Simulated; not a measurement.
# Gd2BiO2: which magnetic order is lowest

Aim: find out whether Gd2BiO2 carries moments, and which collinear order costs least.

Calculated with an electronic-structure code; PBEsol with U = 6 eV on Gd f; plane-wave spin-polarised DFT, collinear, default PAW files, self-consistent single point.

This is a report of a sequence of runs, with most program output left out.

In doubt: warnings of the run leave room for a lower electronic state (step 6), so energies may not be the lowest and differences between runs may mislead; couplings from runs with rigid moments are approximate, which bears on exchange couplings and what follows from them.

## (1) The starting structure

The structure is tetragonal, space group I4/mmm (No. 139). The conventional cell has a = 3.912 Å, b = 3.912 Å, c = 13.630 Å, α = 90.00°, β = 90.00°, γ = 90.00°. Nearest to Gd lie 4 O at 2.26 Å. Bi has 8 Gd at 3.58 Å nearest. Nearest to O lie 4 Gd at 2.26 Å. Farther neighbours and most contacts between anions are not listed.

## (2) Start 1: ferro ++

The density is converged from the given moments; the state reached depends on that start.

All moments start parallel, the simplest order.

File input.yaml:

```yaml
crystal:
  lattice:
    - [-1.95599604, 1.95599604, 6.81515531]
    - [1.95599604, -1.95599604, 6.81515531]
    - [1.95599604, 1.95599604, -6.81515531]
  atoms:
    - { symbol: Gd, position: [0.66636983, 0.66636983, 0.0], spin: 7.0 }
    - { symbol: Gd, position: [0.33363017, 0.33363017, 0.0], spin: 7.0 }
    - { symbol: Bi, position: [0.0, 0.0, 0.0] }
    - { symbol: O, position: [0.75, 0.25, 0.5] }
    - { symbol: O, position: [0.25, 0.75, 0.5] }
magnetization:
  spin_polarized: true
kpoints:
  mp_grid: { grid: [10, 10, 10] }
hamiltonian:
  xc: pbesol
  hubbard:
    sites: [{ species: Gd, l: f, u_eff: 6.0 }]
    projectors: ortho-atomic
scf:
  occupations: { method: fermi_dirac, width: 0.1 }
checkpoint:
  write: ground.run
  compress: false
  write_wavefunctions: false
  write_every: 100000
```

Command:

```sh
$ dft run input.yaml --threads 8 --pin off --max-ram 15360MiB --backend cpu --events-out ev --progress --plain --runs-dir out
```

Run time: 14 s. Hardware: 8 threads of Arm Neoverse V1, shared host; peak memory 1.2 GiB; 96 s of CPU time.

Site moment by atom:

| atom | site moment (μB) |
| --- | --- |
| Gd1 | 6.84 |
| Gd2 | 6.84 |
| Bi3 | -0.03 |
| O4 | -0.04 |
| O5 | -0.04 |

The run ends ferromagnetic, with moments up to 6.84 μB.

## (3) Start 2: antiferro +−

Opposed moments come next; the k mesh has the same density, so that energies compare.

input.yaml, as its differences from that of step 2:

```diff
@@ -7,3 +7,3 @@
     - { symbol: Gd, position: [0.66636983, 0.66636983, 0.0], spin: 7.0 }
-    - { symbol: Gd, position: [0.33363017, 0.33363017, 0.0], spin: 7.0 }
+    - { symbol: Gd, position: [0.33363017, 0.33363017, 0.0], spin: -7.0 }
     - { symbol: Bi, position: [0.0, 0.0, 0.0] }
```

Elapsed: 23 s, on 8 threads; peak memory 1.2 GiB; 2.8 min of CPU time.

Site moment by atom:

| atom | site moment (μB) |
| --- | --- |
| Gd1 | 6.85 |
| Gd2 | -6.85 |
| Bi3 | 0.00 |
| O4 | 0.00 |
| O5 | 0.00 |

The run ends antiferromagnetic, with moments up to 6.85 μB, 1.59 meV an atom below the first run in free energy.

## (4) Order 3, typed as antiferro q=(1/2,1/2,1/2) +−+−

Wavevectors q are in fractions of the reciprocal vectors of the first cell as typed.

The cell is doubled to 10 atoms to hold this order.

input.yaml, the sections that differ from step 3:

```yaml
crystal:
  lattice:
    - [-3.91199208, 3.91199208, 13.63031062]
    - [0.0, 0.0, 13.63031062]
    - [0.0, 3.91199208, 0.0]
  atoms:
    - { symbol: Gd, position: [0.0, 0.66636983, 0.0], spin: 7.0 }
    - { symbol: Gd, position: [0.5, 0.66636983, 0.0], spin: -7.0 }
    - { symbol: Gd, position: [0.0, 0.33363017, 0.0], spin: 7.0 }
    - { symbol: Gd, position: [0.5, 0.33363017, 0.0], spin: -7.0 }
    - { symbol: Bi, position: [0.0, 0.0, 0.0] }
    - { symbol: Bi, position: [0.5, 0.0, 0.0] }
    - { symbol: O, position: [0.0, 0.25, 0.5] }
    - { symbol: O, position: [0.5, 0.25, 0.5] }
    - { symbol: O, position: [0.5, 0.75, 0.5] }
    - { symbol: O, position: [0.0, 0.75, 0.5] }
kpoints:
  mp_grid: { grid: [5, 10, 10] }
# magnetization, hamiltonian, scf, checkpoint: as in step 3
```

Run time: 89 s. Hardware: 8 threads; peak memory 2.8 GiB; 11 min of CPU time.

Site moment by atom:

| atom | site moment (μB) |
| --- | --- |
| Gd1 | 6.84 |
| Gd2 | -6.84 |
| Gd3 | 6.84 |
| Gd4 | -6.84 |
| Bi5 | 0.03 |
| Bi6 | -0.03 |
| O7 | 0.00 |
| O8 | 0.00 |
| O9 | 0.00 |
| O10 | 0.00 |

The run ends antiferromagnetic, with moments up to 6.84 μB, 1.00 meV an atom below the first run in free energy.

## (5) Order 4, typed as antiferro q=(0,0,1/2) +−−+

The cell is doubled to 10 atoms to hold this order.

This run holds the same structure in another cell (a 14.710 → 7.355 Å, b 13.630 → 7.355 Å, c 3.912 → 14.710 Å, α 90.0 → 149.2°, β 74.6 → 149.2°, γ 22.1 → 44.2°).

input.yaml, the sections that differ from step 4:

```yaml
crystal:
  lattice:
    - [-1.95599604, 1.95599604, 6.81515531]
    - [1.95599604, -1.95599604, 6.81515531]
    - [3.91199208, 3.91199208, -13.63031062]
  atoms:
    - { symbol: Gd, position: [0.66636983, 0.66636983, 0.0], spin: 7.0 }
    - { symbol: Gd, position: [0.66636983, 0.66636983, 0.5], spin: -7.0 }
    - { symbol: Gd, position: [0.33363017, 0.33363017, 0.0], spin: -7.0 }
    - { symbol: Gd, position: [0.33363017, 0.33363017, 0.5], spin: 7.0 }
    - { symbol: Bi, position: [0.0, 0.0, 0.0] }
    - { symbol: Bi, position: [0.0, 0.0, 0.5] }
    - { symbol: O, position: [0.75, 0.25, 0.25] }
    - { symbol: O, position: [0.75, 0.25, 0.75] }
    - { symbol: O, position: [0.25, 0.75, 0.25] }
    - { symbol: O, position: [0.25, 0.75, 0.75] }
kpoints:
  mp_grid: { grid: [10, 10, 5] }
# magnetization, hamiltonian, scf, checkpoint: as in step 4
```

It took 1.9 min on 8 threads; peak memory 3.4 GiB.

The run ends antiferromagnetic, with moments up to 6.85 μB, 1.74 meV an atom below the first run in free energy.

## (6) Start 5: antiferro q=(0,1/2,0) +−−+

The cell is doubled to 10 atoms to hold this order.

This run holds the same structure in another cell (b 7.355 → 14.710 Å, c 14.710 → 7.355 Å).

input.yaml, the sections that differ from step 5:

```yaml
crystal:
  lattice:
    - [-1.95599604, 1.95599604, 6.81515531]
    - [3.91199208, -3.91199208, 13.63031062]
    - [1.95599604, 1.95599604, -6.81515531]
  atoms:
    - { symbol: Gd, position: [0.66636983, 0.333184915, 0.0], spin: 7.0 }
    - { symbol: Gd, position: [0.66636983, 0.833184915, 0.0], spin: -7.0 }
    - { symbol: Gd, position: [0.33363017, 0.166815085, 0.0], spin: -7.0 }
    - { symbol: Gd, position: [0.33363017, 0.666815085, 0.0], spin: 7.0 }
    - { symbol: Bi, position: [0.0, 0.0, 0.0] }
    - { symbol: Bi, position: [0.0, 0.5, 0.0] }
    - { symbol: O, position: [0.75, 0.125, 0.5] }
    - { symbol: O, position: [0.75, 0.625, 0.5] }
    - { symbol: O, position: [0.25, 0.375, 0.5] }
    - { symbol: O, position: [0.25, 0.875, 0.5] }
kpoints:
  mp_grid: { grid: [10, 5, 10] }
# magnetization, hamiltonian, scf, checkpoint: as in step 5
```

The job ended after 3.2 min (8 threads; peak memory 4.5 GiB; 25 min of CPU time).

The run ends antiferromagnetic, with moments up to 6.84 μB, 0.714 meV an atom below the first run in free energy.

## (7) Run 6 (antiferro q=(0,1/2,0) +−+−)

This order needs a doubled cell of 10 atoms.

input.yaml, as its differences from that of step 6:

```diff
@@ -8,4 +8,4 @@
     - { symbol: Gd, position: [0.66636983, 0.833184915, 0.0], spin: -7.0 }
-    - { symbol: Gd, position: [0.33363017, 0.166815085, 0.0], spin: -7.0 }
-    - { symbol: Gd, position: [0.33363017, 0.666815085, 0.0], spin: 7.0 }
+    - { symbol: Gd, position: [0.33363017, 0.166815085, 0.0], spin: 7.0 }
+    - { symbol: Gd, position: [0.33363017, 0.666815085, 0.0], spin: -7.0 }
     - { symbol: Bi, position: [0.0, 0.0, 0.0] }
```

Elapsed: 3.3 min, on 8 threads; peak memory 4.5 GiB.

The run ends antiferromagnetic, with moments up to 6.85 μB, 1.28 meV an atom below the first run in free energy.

## (8) Energies of the orders

Lowest of the starts tried; no proof of the ground state. Ranking, by row:

| typed order | final state | order kept | energy over the lowest (meV an atom) | energy (meV a magnetic atom) | largest moment (μB) | net moment (μB a cell) | atoms |
| --- | --- | --- | --- | --- | --- | --- | --- |
| antiferro q=(0,0,1/2) +--+ | antiferromagnetic | yes | 0 | 0 | 6.847 | 0 | 10 |
| antiferro +- | antiferromagnetic | yes | 0.157 | 0.394 | 6.848 | 0 | 5 |
| antiferro q=(0,1/2,0) +-+- | antiferromagnetic | yes | 0.466 | 1.165 | 6.847 | 0 | 10 |
| antiferro q=(1/2,1/2,1/2) +-+- | antiferromagnetic | yes | 0.741 | 1.852 | 6.845 | 0 | 10 |
| antiferro q=(0,1/2,0) +--+ | antiferromagnetic | yes | 1.029 | 2.573 | 6.845 | 0 | 10 |
| ferro ++ | ferromagnetic | yes | 1.744 | 4.359 | 6.844 | 14.02 | 5 |

## (9) Do the couplings give these energies?

Couplings from a run on the lowest state (rigid moments), the nearest shells, then any above a tenth of the largest J:

| pair | distance (Å) | mean J (meV) | range within the shell (meV) |
| --- | --- | --- | --- |
| Gd–Gd | 3.58 | -0.333 | 0 |
| Gd–Gd | 3.91 | -0.196 | 0 |
| Gd–Gd | 4.54 | -0.0872 | 0 |
| Gd–Gd | 5.53 | 0.0158 | 0 |
| Gd–Gd | 5.99 | 0.0220 | 0 |
| Gd–Gd | 6.59 | -0.00163 | 0 |
| Gd–Gd | 7.15 | -0.159 | 0 |
| Gd–Gd | 7.36 | 0.00554 | 0 |

With E = −Σ J e·e over ordered pairs, summed pair by pair out to 10.65 Å, the orders cost (meV a magnetic atom):

| typed order | self-consistent | from the couplings |
| --- | --- | --- |
| antiferro q=(0,0,1/2) +--+ | 0.0 | 0.0 |
| antiferro +- | 0.4 | 0.4 |
| antiferro q=(0,1/2,0) +-+- | 1.2 | 1.2 |
| antiferro q=(1/2,1/2,1/2) +-+- | 1.9 | 1.7 |
| antiferro q=(0,1/2,0) +--+ | 2.6 | 2.3 |
| ferro ++ | 4.4 | 4.4 |

## (10) What came out

- lowest state found: antiferromagnetic (typed antiferro q=(0,0,1/2) +−−+)
- largest site moment in that state: 6.85 μB
- net moment a cell in that state: 0 μB
- next state: antiferromagnetic, 0.394 meV a magnetic atom higher

Of the runs that finished, the antiferromagnetic state from the start «antiferro q=(0,0,1/2) +−−+» lies lowest, with moments up to 6.85 μB, 0.39 meV a magnetic atom below the next, another antiferromagnetic state. The two lowest states lie so close that the mesh, the functional or spin–orbit coupling could swap them. The moments on Gd change by no more than 1 % between the orders, so they keep their size. The couplings rank the orders as the self-consistent runs do; the largest miss is 0.300 meV, on an order at 2.57 meV.

Caveats: Only free energies at a smearing of 0.1 eV are compared; with states at the Fermi level the differences shift at zero width. Only 6 distinct end states were reached, which is no proof of the ground state: further patterns and wavevectors are not in the ranking. The cell is a computed entry of a database, at its computed volume; whether it is the phase that this substance takes at low temperature was not checked, so the results belong to this structure alone. The 4f shell is half filled, so it carries no orbital moment to first order.

[Logs and program files are shortened in this print: banners, set-up blocks, solver, clock and traceback lines can be left out without a mark of their own.]

[Logs are printed without paths, hosts, clocks, repeated set-up lines and the standing remarks that a program may print on its own settings, such as how far it seeks lower states.]

[Hosts, paths, dates, database ids (printed as entryN), source tags and the programs' standing remarks are cut or masked in the printed files.]

[Where a cell is said to come from a database of computed structures, the database is the Materials Project.]
